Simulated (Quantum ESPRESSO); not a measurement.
# Tuning a hybrid functional on BeS, part 3 of 3

How does the gap of BeS depend on the share of exact exchange in a hybrid functional?

Quantum ESPRESSO 7.5; DFT PBE, scalar-relativistic, plane waves, PseudoDojo norm-conserving pseudopotentials, table sr-pbe-0.4.1-standard (the session's first sound run).

So far. Step 7 (Hybrid run, α = 0.2): At α = 0.2 the gap is 3.885 eV, +196 meV from α = 0.15.

The database entry behind the starting cell differs from later determinations by our own check (0.1 to 0.3 % short, probably kX units), so it need not match the best structure at ambient conditions.

## 8. Hybrid run, α = 0.25

Level of this step: DFT HSE-type hybrid, scalar-relativistic, plane waves, PseudoDojo norm-conserving pseudopotentials, table sr-pbe-0.4.1-standard (Quantum ESPRESSO).

The geometry of step 7 again, with the exact exchange changed.

File scf.in:

```
 &control
    calculation='scf',
    prefix='x',
    outdir='./tmp',
    pseudo_dir='./pseudo',
    tprnfor=.false.,
    tstress=.false.,
 /
 &system
    ibrav=0,
    nat=2,
    ntyp=2,
    ecutwfc=88.0,
    input_dft='hse',
    occupations='fixed',
    nbnd=7,
    nqx1=3,
    nqx2=3,
    nqx3=3,
    ecutfock=132,
    exx_fraction=0.25,
 /
 &electrons
    conv_thr=1.0d-08,
    mixing_beta=0.7,
    electron_maxstep=100,
 /
ATOMIC_SPECIES
 Be      9.0122  Be.upf
 S      32.0600  S.upf
CELL_PARAMETERS angstrom
     0.000000000    2.425000000    2.425000000
     2.425000000    0.000000000    2.425000000
     2.425000000    2.425000000    0.000000000
ATOMIC_POSITIONS crystal
 Be     0.000000000   0.000000000   0.000000000
 S      0.750000000   0.750000000   0.750000000
K_POINTS automatic
 6 6 6 0 0 0
```

Command:

```bash
$ OMP_NUM_THREADS=1 mpirun -n 4 pw.x -nk 4 -in scf.in > scf.out
```

The program printed:

```text
[banner, memory and clock lines left out]
Program PWSCF v.7.5

     IMPORTANT: XC functional enforced from input :
     Exchange-correlation= HSE
                           (   1   4  12   4   0   0   0)
     EXX-fraction              =        0.25
     Any further DFT definition will be discarded
     Please, verify this is what you really want

     EXX fraction changed:   0.25
     Message from routine setup :
     BEWARE: nonlinear core correction is not consistent with hybrid XC
[...]
estimated scf accuracy    <          4.7E-10 Ry

     convergence has been achieved in   1 iterations

     Using ACE for calculation of exact exchange
     ACE projected onto     7 (nbndproj) and applied to     7 (nbnd) bands

!!   total energy              =     -49.79811488 Ry
     Harris-Foulkes estimate   =     -49.79811488 Ry
     est. exchange err (dexx)  =          6.4E-09 Ry
     - averaged Fock potential =       3.85124695 Ry
     + Fock energy (ACE)       =      -1.92562166 Ry

     EXX self-consistency reached

     XML data file, charge density, pseudopotentials, collected wavefunctions
```

It took 17 s on 4 MPI ranks of Arm Neoverse V1, shared host; peak memory 0.34 GiB.

At α = 0.25 the gap is 4.082 eV, +198 meV from α = 0.2.

## 9. Hybrid run, α = 0.3

The geometry of step 8 again, with the exact exchange changed.

Changes to scf.in since step 8:

```diff
@@ -20,3 +20,3 @@
     ecutfock=132,
-    exx_fraction=0.25,
+    exx_fraction=0.3,
  /
```

The program printed:

```text
[banner, memory and clock lines left out]
Program PWSCF v.7.5

     IMPORTANT: XC functional enforced from input :
     Exchange-correlation= HSE
                           (   1   4  12   4   0   0   0)
     EXX-fraction              =        0.25
     Any further DFT definition will be discarded
     Please, verify this is what you really want

     EXX fraction changed:   0.30
     Message from routine setup :
     BEWARE: nonlinear core correction is not consistent with hybrid XC
[...]
estimated scf accuracy    <          4.6E-10 Ry

     convergence has been achieved in   1 iterations

     Using ACE for calculation of exact exchange
     ACE projected onto     7 (nbndproj) and applied to     7 (nbnd) bands

!!   total energy              =     -49.73018951 Ry
     Harris-Foulkes estimate   =     -49.73018951 Ry
     est. exchange err (dexx)  =          1.6E-09 Ry
     - averaged Fock potential =       4.62294513 Ry
     + Fock energy (ACE)       =      -2.31147535 Ry

     EXX self-consistency reached

     XML data file, charge density, pseudopotentials, collected wavefunctions
```

Elapsed: 20 s, on 4 MPI ranks; peak memory 0.34 GiB; 81 s of CPU time.

At α = 0.3 the gap is 4.282 eV, +200 meV from α = 0.25.

## 10. Hybrid run, α = 0.35

The geometry of step 9 again, with the exact exchange changed.

Changes to scf.in since step 9:

```diff
@@ -20,3 +20,3 @@
     ecutfock=132,
-    exx_fraction=0.3,
+    exx_fraction=0.35,
  /
```

The program printed:

```text
[banner, memory and clock lines left out]
Program PWSCF v.7.5

     IMPORTANT: XC functional enforced from input :
     Exchange-correlation= HSE
                           (   1   4  12   4   0   0   0)
     EXX-fraction              =        0.25
     Any further DFT definition will be discarded
     Please, verify this is what you really want

     EXX fraction changed:   0.35
     Message from routine setup :
     BEWARE: nonlinear core correction is not consistent with hybrid XC
[...]
estimated scf accuracy    <          3.4E-10 Ry

     convergence has been achieved in   1 iterations

     Using ACE for calculation of exact exchange
     ACE projected onto     7 (nbndproj) and applied to     7 (nbnd) bands

!!   total energy              =     -49.66241952 Ry
     Harris-Foulkes estimate   =     -49.66241952 Ry
     est. exchange err (dexx)  =          6.7E-09 Ry
     - averaged Fock potential =       5.39509452 Ry
     + Fock energy (ACE)       =      -2.69754509 Ry

     EXX self-consistency reached

     XML data file, charge density, pseudopotentials, collected wavefunctions
```

Run time: 20 s. Hardware: 4 MPI ranks; peak memory 0.34 GiB; 81 s of CPU time.

At α = 0.35 the gap is 4.483 eV, +201 meV from α = 0.3.

## 11. Hybrid run, α = 0.4

Against step 10, at the same geometry, the exact exchange changes.

Changes to scf.in since step 10:

```diff
@@ -20,3 +20,3 @@
     ecutfock=132,
-    exx_fraction=0.35,
+    exx_fraction=0.4,
  /
```

The program printed:

```text
[banner, memory and clock lines left out]
Program PWSCF v.7.5

     IMPORTANT: XC functional enforced from input :
     Exchange-correlation= HSE
                           (   1   4  12   4   0   0   0)
     EXX-fraction              =        0.25
     Any further DFT definition will be discarded
     Please, verify this is what you really want

     EXX fraction changed:   0.40
     Message from routine setup :
     BEWARE: nonlinear core correction is not consistent with hybrid XC
[...]
estimated scf accuracy    <          5.2E-11 Ry

     convergence has been achieved in   1 iterations

     Using ACE for calculation of exact exchange
     ACE projected onto     7 (nbndproj) and applied to     7 (nbnd) bands

!!   total energy              =     -49.59480184 Ry
     Harris-Foulkes estimate   =     -49.59480184 Ry
     est. exchange err (dexx)  =          1.8E-09 Ry
     - averaged Fock potential =       6.16767397 Ry
     + Fock energy (ACE)       =      -3.08383837 Ry

     EXX self-consistency reached

     XML data file, charge density, pseudopotentials, collected wavefunctions
```

Wall time 23 s (4 MPI ranks); peak memory 0.34 GiB; 92 s of CPU time.

At α = 0.4 the gap is 4.686 eV, +203 meV from α = 0.35.

## 12. Hybrid run, α = 0.45

Against step 11, at the same geometry, the exact exchange changes.

Changes to scf.in since step 11:

```diff
@@ -20,3 +20,3 @@
     ecutfock=132,
-    exx_fraction=0.4,
+    exx_fraction=0.45,
  /
```

The program printed:

```text
[banner, memory and clock lines left out]
Program PWSCF v.7.5

     IMPORTANT: XC functional enforced from input :
     Exchange-correlation= HSE
                           (   1   4  12   4   0   0   0)
     EXX-fraction              =        0.25
     Any further DFT definition will be discarded
     Please, verify this is what you really want

     EXX fraction changed:   0.45
     Message from routine setup :
     BEWARE: nonlinear core correction is not consistent with hybrid XC
[...]
estimated scf accuracy    <          8.8E-11 Ry

     convergence has been achieved in   1 iterations

     Using ACE for calculation of exact exchange
     ACE projected onto     7 (nbndproj) and applied to     7 (nbnd) bands

!!   total energy              =     -49.52733350 Ry
     Harris-Foulkes estimate   =     -49.52733350 Ry
     est. exchange err (dexx)  =          3.6E-09 Ry
     - averaged Fock potential =       6.94067419 Ry
     + Fock energy (ACE)       =      -3.47033922 Ry

     EXX self-consistency reached

     XML data file, charge density, pseudopotentials, collected wavefunctions
```

Elapsed: 23 s, on 4 MPI ranks; peak memory 0.34 GiB.

At α = 0.45 the gap is 4.890 eV, +204 meV from α = 0.4.

## 13. Results

```
α = 0.01 : gap 3.151 eV
α = 0.05 : gap 3.303 eV
α = 0.1  : gap 3.495 eV
α = 0.15 : gap 3.689 eV
α = 0.2  : gap 3.885 eV
α = 0.25 : gap 4.082 eV
α = 0.3  : gap 4.282 eV
α = 0.35 : gap 4.483 eV
α = 0.4  : gap 4.686 eV
α = 0.45 : gap 4.890 eV
```

**Reading.** The gap grows almost linearly with the share α of exact exchange: E_g = 3.10 eV + 3.95 eV · α, with a largest miss of 10 meV. The exchange is screened beyond 1/ω with ω = 0.106 per bohr, so only its short-range part is mixed in. The gap is read on the 6×6×6 mesh, with exchange summed on 3×3×3 points; an extremum off the mesh would lower it, and a coarse exchange sum shifts gap and slope. Total energies of these runs are not comparable with the semilocal one. The pseudopotentials and their core corrections were made with PBE.

[Launcher and loader lines and one remark on files are left out of these logs.]

[Logs are printed without paths, hosts, clocks, repeated set-up lines and the standing remarks that a program may print on its own settings, such as how far it seeks lower states.]

[Hosts, paths, dates, database ids (printed as entryN), source tags and the programs' standing remarks are cut or masked in the printed files.]
